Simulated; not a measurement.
# The gap of SrHfO3 (Pm-3m): a ladder of methods and an error budget, part 2 of 3

Wanted: the gap of SrHfO3 (Pm-3m) by functionals, hybrids and G0W0, carried to the basis limit, with what remains uncertain.

Density functionals, hybrids, G0W0, plane waves, PAW. Known limits of the many-body steps: not at the basis limit; no spin-orbit coupling; coarse k mesh.

So far. Step 4 (HSE06): The gap stands +1.72 eV against LDA. Step 5 (PBE0): The gap stands +2.48 eV against LDA.

In doubt: masses and optical values from hybrid runs of this build are listed as unsure (step 10), which bears on the screening that GW takes from such a start.

## Step 6: Dielectric tensor

ε∞ sets how strongly the crystal screens. Perturbation theory gives it with local fields and without a sum over empty bands.

This step: dielectric response by perturbation theory, LDA, plane waves, PAW.

input.yaml reads:

```yaml
crystal:
  lattice:
    - [4.1138, 0.0, 0.0]
    - [0.0, 4.1138, 0.0]
    - [0.0, 0.0, 4.1138]
  atoms:
    - { symbol: Sr, position: [0.5, 0.5, 0.5] }
    - { symbol: Hf, position: [0.0, 0.0, 0.0] }
    - { symbol: O, position: [0.5, 0.0, 0.0] }
    - { symbol: O, position: [0.0, 0.5, 0.0] }
    - { symbol: O, position: [0.0, 0.0, 0.5] }
kpoints:
  mp_grid: { grid: [6, 6, 6] }
hamiltonian:
  xc: lda
  pseudopotentials: { kind: paw, paw: { folder: "./paw" } }
scf:
  occupations: { method: fixed }
dielectric: {}
```

On the command line:

```bash
$ dft run input.yaml --threads 3 --pin off --max-ram 92160MiB --backend cuda --events-out ev --progress --plain --runs-dir out --devices 1 --max-vram 13GiB
```

Numbers of over 12 decimals in the logs are rounded to 6 here.

Log:

```text
[...]
GPUs: using 1 of 1 available (devices: 1).
[...]
GPU FFT provider: cuFFT
GPU libraries: cuBLAS 13.8.2, cuFFT 12.4.0, cuSOLVER 12.3.4
Crystal: 5 atoms, lattice volume = 69.619 Å³
Basis set: ecut = 420 eV, 1357 PW (Γ), exchange–correlation on 60×60×60 points (8 copies of the dense FFT grid, shifted against one another)
Bands: 33, of which v1, the nominal top of the filled ones, is band 27 counted from 1 (26 counted from 0)
Symmetry: 48 space group operations
k-points: 40 of 216 (irreducible under 8 space group operations, time reversal used)
[...]
GPU buffer pool allocated for 27000 grid points (all kernels)
[...]
SCF iter   1: F=—  HF=-20598.534454 eV  |F-HF|=—  |Δ(HF+E_count)|=         —  Δρ=9.27e-2  dr2=4.99e0  ethr=3.10e-3  ⟨swp⟩=5.1  Hψ=5026  notcnv=0  defer=123
[...]
SCF iter  12: F=-20597.131632 eV  HF=-20597.131632 eV  |F-HF|=1.46e-11  |Δ(HF+E_count)|=  5.17e-10  Δρ=1.05e-7  dr2=8.37e-12  ethr=1.00e-12  ⟨swp⟩=3.0  Hψ=3079  notcnv=0
SCF 1 converged in 12 iterations: F = -20597.131632 eV  dr2 = 8.37e-12
[...]
the response reads at least the filled bands of the reference SCF and the lowest empty band at each k-point, and that SCF's band table does not vouch for those bands. The notice of the band table in this run's record says why
[...]
DFPT response loops at Γ: preconditioner auto → none (the input reference at scf.mixing.eps_inf says where Resta's filter doesn't serve); β = 0.50; Broyden in place of MSR1
[...]
SCF 1 converged in 5 iterations: F = -20597.123915 eV  dr2 = 7.14e-9
[...]
SCF converged after 12 iterations
Free energy (F): -20597.131632 eV
[...]
Internal energy: -20597.131632 eV  (E = F + TS)
E sigma→0 (E₀):  -20597.131632 eV
Fermi energy:    10.022181 eV
[...]
--- Band table (eV; the first three rows and the last of 40) ---
  k-point 0: bands = [... 23 lower, 9.0477, 9.8337, 9.8337, 9.8337, 13.6668, 13.6668, 13.6668, 14.4990, ... 2 higher]
  k-point 1: bands = [... 23 lower, 8.8565, 9.0203, 9.7493, 9.7493, 13.7836, 14.3248, 14.3248, 15.0715, ... 2 higher]
  k-point 2: bands = [... 23 lower, 8.2718, 8.5214, 9.6587, 9.6587, 14.0597, 15.6770, 15.6770, 15.9626, ... 2 higher]
  k-point 39: bands = [... 23 lower, 6.5001, 10.0222, 10.0222, 10.0222, 16.1876, 16.1876, 16.1876, 18.1546, ... 2 higher]
--- Dielectric response (ions clamped): 3 representative field directions + reference, inside a basis on a mesh of 216 k-points (Σ response iterations 18) ---
  ε∞ (high-frequency dielectric tensor):
        4.480186     0.000000     0.000000
        0.000000     4.480186     0.000000
        0.000000     0.000000     4.480186
  Born effective charges Z* (e; rows j = field, columns β = displacement):
    site 0:
         2.57948    0.00000   -0.00000
         0.00000    2.57948    0.00000
         0.00000    0.00000    2.57948
    site 1:
         5.78399   -0.00000   -0.00000
         0.00000    5.78399    0.00000
[...]
site 2:
[...]
site 3:
[...]
0.00000    0.00000   -1.86209
    site 4:
        -1.86209    0.00000    0.00000
        -0.00000   -1.86209    0.00000
        -0.00000    0.00000   -4.63929
  Z* charge neutrality: 8.642e-3 e pre-enforcement
  solved inside a basis spanned on kpoints, on 6×6×6 k-points, its susceptibility summed on 10×10×10: ε∞ is read to err by 1.3e-2, Z* by 3.0e-2 e (field_mesh: kpoints solves on kpoints); Z* is corrected for what the basis lacks
```

The job ended after 38 s (1 × NVIDIA H100 80GB HBM3 (shared by 6 runs) with 3 threads of AMD EPYC 7R13 (Zen 3), shared host; peak memory 1.3 GiB).

Numbers from this step:

```
stated error of ε∞ : 0.013
```

One over ε∞ averages 0.22, near the quarter of exact exchange in PBE0.

High-frequency dielectric tensor:

```
4.48 0.00 0.00
0.00 4.48 0.00
0.00 0.00 4.48
```

## Step 7: G0W0, 4×4×4 mesh, 90 empty bands, screening to 69 eV

G0W0 replaces the xc potential by the self-energy, built once from these orbitals. Only a window of levels is corrected, while the sums run over the empty bands that the input names.

This step: G0W0 on LDA, plane waves, PAW.

input.yaml: that of step 6 with these lines changed.

```diff
@@ -12,3 +12,3 @@
 kpoints:
-  mp_grid: { grid: [6, 6, 6] }
+  mp_grid: { grid: [4, 4, 4] }
 hamiltonian:
@@ -18,2 +18,7 @@
   occupations: { method: fixed }
-dielectric: {}
+gw:
+  n_empty_bands: 90
+  ecut_chi: 69
+  qp_bands: [v2, c2]
+  qp_kpoints: band_edges
+  screening: { model: contour_deformation }
```

Log:

```text
[...]
GPUs: using 1 of 1 available (devices: 1).
[...]
GPU FFT provider: cuFFT
GPU libraries: cuBLAS 13.8.2, cuFFT 12.4.0, cuSOLVER 12.3.4
Crystal: 5 atoms, lattice volume = 69.619 Å³
Basis set: ecut = 420 eV, 1357 PW (Γ)
Bands: 33, of which v1, the nominal top of the filled ones, is band 27 counted from 1 (26 counted from 0)
Symmetry: 48 space group operations
[...]
k-points: 10 of 64
[...]
1    29     14.9759   -11.3810    -4.2342   -17.2559  0.8132    16.6464    16.6166  root
[...]
9    26     10.0249   -25.6385     4.6635   -20.7402  0.7613     9.7893     9.7899  root
     9    27     10.0249   -25.6385     4.6635   -20.7402  0.7613     9.7893     9.7899  root
     9    28     16.1883    -7.6165    -4.4032   -13.5270  0.8313    17.7197    17.6955  root
     9    29     16.1883    -7.6165    -4.4032   -13.5270  0.8313    17.7197    17.6955  root
[key lines of the parts left out:]
SCF converged after 9 iterations
Free energy (F): -20597.121635 eV
Fermi energy:    10.024861 eV
```

Wall time 20 s (1 × NVIDIA H100 80GB HBM3 (shared by 6 runs) with 3 threads); peak memory 1 GiB; 5.8 s of CPU time.

This step gave:

```yaml
bands_summed: 117
rpa_eps_infinity_on_this_mesh_eigenvalues: 4.482, 4.482, 4.482
plane_waves_in_the_screening_matrix: 81
g0w0_gap_on_the_mesh: 5.390 eV
k_of_the_valence_top: -0.5, -0.5, -0.5
k_of_the_conduction_bottom: 0, 0, 0
starting_gap_on_the_mesh: 3.639 eV
least_direct_g0w0_gap_on_the_computed_points: 5.645 eV
```

The gap on the mesh goes from 3.64 eV to 5.39 eV, a correction of +1.75 eV. Between the two edge states, bare exchange in place of the xc potential would open the gap by 10.67 eV, and correlation takes back 8.92 eV.

## Step 8: G0W0, 4×4×4 mesh, 256 empty bands, screening to 138 eV

Another rung: the empty bands reach about as high as the screening cutoff, so the two stay in balance.

input.yaml: that of step 7 with these lines changed.

```diff
@@ -19,4 +19,4 @@
 gw:
-  n_empty_bands: 90
-  ecut_chi: 69
+  n_empty_bands: 256
+  ecut_chi: 138
   qp_bands: [v2, c2]
```

Log:

```text
[...]
GPUs: using 1 of 1 available (devices: 1).
[...]
GPU FFT provider: cuFFT
GPU libraries: cuBLAS 13.8.2, cuFFT 12.4.0, cuSOLVER 12.3.4
Crystal: 5 atoms, lattice volume = 69.619 Å³
Basis set: ecut = 420 eV, 1357 PW (Γ)
Bands: 33, of which v1, the nominal top of the filled ones, is band 27 counted from 1 (26 counted from 0)
Symmetry: 48 space group operations
[...]
k-points: 10 of 64
[...]
1    29     14.9759   -11.3810    -4.5688   -17.2559  0.8089    16.3002    16.2820  root
[...]
9    26     10.0249   -25.6385     4.3410   -20.7402  0.7536     9.4636     9.4675  root
     9    27     10.0249   -25.6385     4.3410   -20.7402  0.7536     9.4636     9.4675  root
     9    28     16.1883    -7.6165    -4.6367   -13.5270  0.8290    17.4787    17.4621  root
     9    29     16.1883    -7.6165    -4.6367   -13.5270  0.8290    17.4787    17.4621  root
[key lines of the parts left out:]
SCF converged after 9 iterations
Free energy (F): -20597.121635 eV
Fermi energy:    10.024861 eV
```

It took 21 s on 1 × NVIDIA H100 80GB HBM3 (shared by 6 runs) with 3 threads; peak memory 1.2 GiB.

Numbers from this step:

```yaml
bands_summed: 283
rpa_eps_infinity_on_this_mesh_eigenvalues: 4.443, 4.443, 4.443
plane_waves_in_the_screening_matrix: 251
g0w0_gap_on_the_mesh: 5.419 eV
k_of_the_valence_top: -0.5, -0.5, -0.5
k_of_the_conduction_bottom: 0, 0, 0
starting_gap_on_the_mesh: 3.639 eV
least_direct_g0w0_gap_on_the_computed_points: 5.683 eV
```

Against the run with 4×4×4 mesh, 90 empty bands, screening to 69 eV, the gap moves by +0.03 eV.

## Step 9: G0W0, 4×4×4 mesh, 551 empty bands, screening to 230 eV

input.yaml: that of step 8 with these lines changed.

```diff
@@ -19,4 +19,4 @@
 gw:
-  n_empty_bands: 256
-  ecut_chi: 138
+  n_empty_bands: 551
+  ecut_chi: 230.0
   qp_bands: [v2, c2]
```

Log:

```text
[...]
GPUs: using 1 of 1 available (devices: 1).
[...]
GPU FFT provider: cuFFT
GPU libraries: cuBLAS 13.8.2, cuFFT 12.4.0, cuSOLVER 12.3.4
Crystal: 5 atoms, lattice volume = 69.619 Å³
Basis set: ecut = 420 eV, 1357 PW (Γ)
Bands: 33, of which v1, the nominal top of the filled ones, is band 27 counted from 1 (26 counted from 0)
Symmetry: 48 space group operations
[...]
k-points: 10 of 64
[...]
GPU buffer pool allocated for 27000 grid points (all kernels)
[...]
SCF iter   1: F=—  HF=-20598.510228 eV  |F-HF|=—  |Δ(HF+E_count)|=         —  Δρ=9.21e-2  dr2=4.90e0  ethr=3.10e-3  ⟨swp⟩=5.1  Hψ=1218  notcnv=0  defer=30
[...]
SCF iter   9: F=-20597.121635 eV  HF=-20597.121635 eV  |F-HF|=4.68e-8  |Δ(HF+E_count)|=   3.58e-9  Δρ=8.65e-6  dr2=6.30e-8  ethr=1.85e-10  ⟨swp⟩=10.1  Hψ=1615  notcnv=0
SCF 1 converged in 9 iterations: F = -20597.121635 eV  dr2 = 6.30e-8
[...]
G₀W₀ screening: q 1/10
[... further progress lines ...]
SCF converged after 9 iterations
Free energy (F): -20597.121635 eV
[...]
Internal energy: -20597.121635 eV  (E = F + TS)
E sigma→0 (E₀):  -20597.121635 eV
Fermi energy:    10.024861 eV
[...]
--- Band table (eV; the first three rows and the last of 10) ---
  k-point 0: bands = [... 23 lower, 9.0500, 9.8362, 9.8362, 9.8362, 13.6639, 13.6639, 13.6639, 14.5000, ... 2 higher]
  k-point 1: bands = [... 23 lower, 8.5163, 8.6845, 9.6996, 9.6996, 13.9101, 14.9759, 14.9759, 15.5409, ... 2 higher]
  k-point 2: bands = [... 23 lower, 7.9931, 8.3731, 9.6301, 9.6301, 14.2264, 16.4163, 16.5255, 16.5255, ... 2 higher]
  k-point 9: bands = [... 23 lower, 6.5012, 10.0249, 10.0249, 10.0249, 16.1883, 16.1883, 16.1883, 18.1515, ... 2 higher]
[...]
0    26      9.8362   -27.9716     4.3446   -22.7656  0.7595     8.9658     8.9748  root
     0    27      9.8362   -27.9716     4.3446   -22.7656  0.7595     8.9658     8.9748  root
     0    28     13.6639    -9.7614    -4.6664   -15.5334  0.8249    14.7806    14.7696  root
     0    29     13.6639    -9.7614    -4.6664   -15.5334  0.8249    14.7806    14.7696  root
     1    26      9.6996   -27.8594     4.3555   -22.6297  0.7597     8.8160     8.8254  root
     1    27      9.6996   -27.8594     4.3555   -22.6297  0.7597     8.8160     8.8254  root
     1    28     13.9101   -10.0615    -4.7487   -15.9351  0.8225    15.0468    15.0350  root
     1    29     14.9759   -11.3810    -4.7140   -17.2559  0.8076    16.1509    16.1368  root
     2    26      9.6301   -27.8796     4.3887   -22.6055  0.7596     8.7348     8.7446  root
     2    27      9.6301   -27.8796     4.3887   -22.6055  0.7596     8.7348     8.7446  root
     2    28     14.2264   -10.6017    -4.8702   -16.6234  0.8185    15.3910    15.3779  root
     2    29     16.4163    -8.4178    -4.6699   -14.2316  0.8149    17.5742    17.5603  root
     5    26      9.1597   -28.1126     4.5090   -22.6453  0.7625     8.1896     8.2015  root
     5    27      9.9527   -25.4512     4.1123   -20.5605  0.7498     9.1665     9.1743  root
     5    28     16.4561   -13.2132    -5.0658   -19.5597  0.7826    17.7593    17.7368  root
     5    29     16.4561   -13.2132    -5.0658   -19.5597  0.7826    17.7593    17.7368  root
     7    26      9.3356   -24.7295     4.1288   -19.7643  0.7497     8.4893     8.4992  root
     7    27      9.5961   -25.0925     4.1423   -20.1370  0.7493     8.7739     8.7829  root
     7    28     15.8909   -11.2671    -4.9190   -17.3739  0.8023    17.0953    17.0787  root
     7    29     16.3317    -9.5938    -4.9356   -15.7205  0.8099    17.5395    17.5228  root
     8    26      9.4591   -24.9132     4.1362   -19.9504  0.7496     8.6230     8.6325  root
     8    27      9.9884   -25.5422     4.1180   -20.6485  0.7497     9.2049     9.2127  root
     8    28     16.4707    -7.9959    -4.8285   -14.0226  0.8235    17.6841    17.6689  root
     8    29     16.5236   -10.6249    -4.9021   -16.7479  0.8017    17.7624    17.7444  root
     9    26     10.0249   -25.6385     4.1251   -20.7402  0.7496     9.2439     9.2516  root
     9    27     10.0249   -25.6385     4.1251   -20.7402  0.7496     9.2439     9.2516  root
     9    28     16.1883    -7.6165    -4.7538   -13.5270  0.8282    17.3585    17.3450  root
     9    29     16.1883    -7.6165    -4.7538   -13.5270  0.8282    17.3585    17.3450  root
```

Wall time 14 s (1 × NVIDIA H100 80GB HBM3 (shared by 6 runs) with 3 threads); peak memory 1.6 GiB.

Numbers from this step:

| Property | Result |
| --- | --- |
| bands summed | 578 |
| RPA ε∞ on this mesh (eigenvalues) | 4.422, 4.422, 4.422 |
| plane waves in the screening matrix | 515 |
| q-points in the mesh | 64 |
| G0W0 gap on the mesh | 5.518 eV |
| k of the valence top | -0.5, -0.5, -0.5 |
| k of the conduction bottom | 0, 0, 0 |
| starting gap on the mesh | 3.639 eV |
| Z at the valence top | 0.7496 |
| Z at the conduction bottom | 0.8249 |
| least direct G0W0 gap on the computed points | 5.795 eV |

Against the run with 4×4×4 mesh, 256 empty bands, screening to 138 eV, the gap moves by +0.10 eV.

Limits: finite bands, cutoff and mesh; no spin-orbit coupling; coarse k mesh. v1 is the top filled band, c1 the lowest empty one. The levels before and after the correction (eV, zero at the valence-band top of each column):

```csv
,conduction bottom,valence top
Kohn-Sham,3.64,0.00
G0W0,5.52,0.00
```

```csv
,level,occupation,energy (eV)
Kohn-Sham,Γ v2-v1,2,-0.189
Kohn-Sham,Γ c1-c2,0,3.639
Kohn-Sham,(-0.5 -0.5 -0.5) v2-v1,2,0.000
Kohn-Sham,(-0.5 -0.5 -0.5) c1-c2,0,6.163
G0W0,Γ v2-v1,2,-0.277
G0W0,Γ c1-c2,0,5.518
G0W0,(-0.5 -0.5 -0.5) v2-v1,2,0.000
G0W0,(-0.5 -0.5 -0.5) c1-c2,0,8.093
```

How the two edges are built up, in eV (the quasiparticle level is the starting level plus Σx plus Σc less Vxc):

```csv
run,edge,start,Σx,Σc,Vxc,Z,QP
117 bands,valence top,10.02,-25.64,4.66,-20.74,0.76,9.79
117 bands,conduction bottom,13.66,-9.76,-4.26,-15.53,0.83,15.18
283 bands,valence top,10.02,-25.64,4.34,-20.74,0.75,9.47
283 bands,conduction bottom,13.66,-9.76,-4.55,-15.53,0.83,14.89
578 bands,valence top,10.02,-25.64,4.13,-20.74,0.75,9.25
578 bands,conduction bottom,13.66,-9.76,-4.67,-15.53,0.82,14.77
```

## Step 10: G0W0@HSE06, 4×4×4 mesh, 256 empty bands, screening to 138 eV

The same correction from a different start measures what one shot leaves open. Bands and cutoff differ from the step before, so it is read against an earlier run that matches them.

This step: G0W0 on HSE06, plane waves, PAW.

input.yaml: that of step 9 with these lines changed.

```diff
@@ -14,3 +14,3 @@
 hamiltonian:
-  xc: lda
+  xc: hse06
   pseudopotentials: { kind: paw, paw: { folder: "./paw" } }
@@ -19,4 +19,4 @@
 gw:
-  n_empty_bands: 551
-  ecut_chi: 230.0
+  n_empty_bands: 256
+  ecut_chi: 138
   qp_bands: [v2, c2]
```

Log:

```text
GPUs: using 1 of 1 available (devices: 1).
[...]
GPU FFT provider: cuFFT
GPU libraries: cuBLAS 13.8.2, cuFFT 12.4.0, cuSOLVER 12.3.4
Crystal: 5 atoms, lattice volume = 69.619 Å³
Basis set: ecut = 420 eV, 1357 PW (Γ)
Bands: 33, of which v1, the nominal top of the filled ones, is band 27 counted from 1 (26 counted from 0)
Symmetry: 48 space group operations
[...]
k-points: 10 of 64
[...]
1    28     15.0136    -9.6800    -4.2654   -14.5503  0.8514    15.6207    15.6185  root
     1    29     16.0965   -10.7469    -4.2304   -15.6825  0.8414    16.8050    16.8017  root
[...]
9    26      9.3798   -25.7455     3.9744   -21.7096  0.7911     9.3183     9.3184  root
     9    27      9.3798   -25.7455     3.9744   -21.7096  0.7911     9.3183     9.3184  root
     9    28     17.2748    -7.3535    -4.2014   -12.2392  0.8572    17.9621    17.9590  root
     9    29     17.2748    -7.3535    -4.2014   -12.2392  0.8572    17.9621    17.9590  root
[key lines of the parts left out:]
Free energy (F): -20980.305288 eV
Fermi energy:    9.379824 eV
```

Run time: 36 s. Hardware: 1 × NVIDIA H100 80GB HBM3 (shared by 6 runs) with 3 threads; peak memory 1.4 GiB; 25 s of CPU time.

Numbers from this step:

```
bands summed                                 : 283
RPA ε∞ on this mesh (eigenvalues)            : 3.447, 3.447, 3.447
plane waves in the screening matrix          : 251
G0W0 gap on the mesh                         : 6.023 eV
k of the valence top                         : -0.5, -0.5, -0.5
k of the conduction bottom                   : 0, 0, 0
starting gap on the mesh                     : 5.368 eV
least direct G0W0 gap on the computed points : 6.315 eV
```

Against the run with 4×4×4 mesh, 256 empty bands, screening to 138 eV on LDA, the gap moves by +0.60 eV, while the start moved by +1.73 eV.

## Step 11: G0W0@LDA, 4×4×4 mesh, 256 empty bands, screening to 138 eV, plasmon pole

A plasmon pole stands in for the full frequency dependence of the screening; this run shows what that costs in accuracy.

This step: G0W0 on LDA, plane waves, PAW.

input.yaml: that of step 10 with these lines changed.

```diff
@@ -14,3 +14,3 @@
 hamiltonian:
-  xc: hse06
+  xc: lda
   pseudopotentials: { kind: paw, paw: { folder: "./paw" } }
@@ -23,2 +23,2 @@
   qp_kpoints: band_edges
-  screening: { model: contour_deformation }
+  screening: { model: godby_needs }
```

Log:

```text
[...]
GPUs: using 1 of 1 available (devices: 1).
[...]
GPU FFT provider: cuFFT
GPU libraries: cuBLAS 13.8.2, cuFFT 12.4.0, cuSOLVER 12.3.4
Crystal: 5 atoms, lattice volume = 69.619 Å³
Basis set: ecut = 420 eV, 1357 PW (Γ)
Bands: 33, of which v1, the nominal top of the filled ones, is band 27 counted from 1 (26 counted from 0)
Symmetry: 48 space group operations
[...]
k-points: 10 of 64
[...]
1    29     14.9759   -11.3810    -4.5063   -17.2559  0.8356    16.3529    16.3446  root
[...]
9    26     10.0249   -25.6385     4.3841   -20.7402  0.7812     9.5093     9.5106  root
     9    27     10.0249   -25.6385     4.3841   -20.7402  0.7812     9.5093     9.5106  root
     9    28     16.1883    -7.6165    -4.6050   -13.5270  0.8521    17.5020    17.4938  root
     9    29     16.1883    -7.6165    -4.6050   -13.5270  0.8521    17.5020    17.4938  root
[key lines of the parts left out:]
SCF converged after 9 iterations
Free energy (F): -20597.121635 eV
Fermi energy:    10.024861 eV
```

Wall time 24 s (1 × NVIDIA H100 80GB HBM3 (shared by 6 runs) with 3 threads); peak memory 1.4 GiB; 13 s of CPU time.

Numbers from this step:

* bands summed: 283
* plasmon-pole fit frequency: 32.70 eV
* RPA ε∞ on this mesh (eigenvalues): 4.443, 4.443, 4.443
* plane waves in the screening matrix: 251
* G0W0 gap on the mesh: 5.398 eV
* k of the valence top: -0.5, -0.5, -0.5
* k of the conduction bottom: 0, 0, 0
* starting gap on the mesh: 3.639 eV
* least direct G0W0 gap on the computed points: 5.655 eV

Against the run with 4×4×4 mesh, 256 empty bands, screening to 138 eV, the gap moves by −0.02 eV.

(Part 2 of 3 ends here.)

[Paths, hosts, dates, memory and timing lines, banners, echoed tables and standing remarks are left out of the program output.]

[Logs are printed without paths, hosts, clocks, repeated set-up lines and the standing remarks that a program may print on its own settings, such as how far it seeks lower states.]

[Runs of the session that timed out or met a known fault of the program may be left out.]

[Cells called generated may have been cut or substituted from an entry of the Crystallography Open Database or the Materials Project.]

[Hosts, paths, dates, database ids (printed as entryN), source tags and the programs' standing remarks are cut or masked in the printed files.]
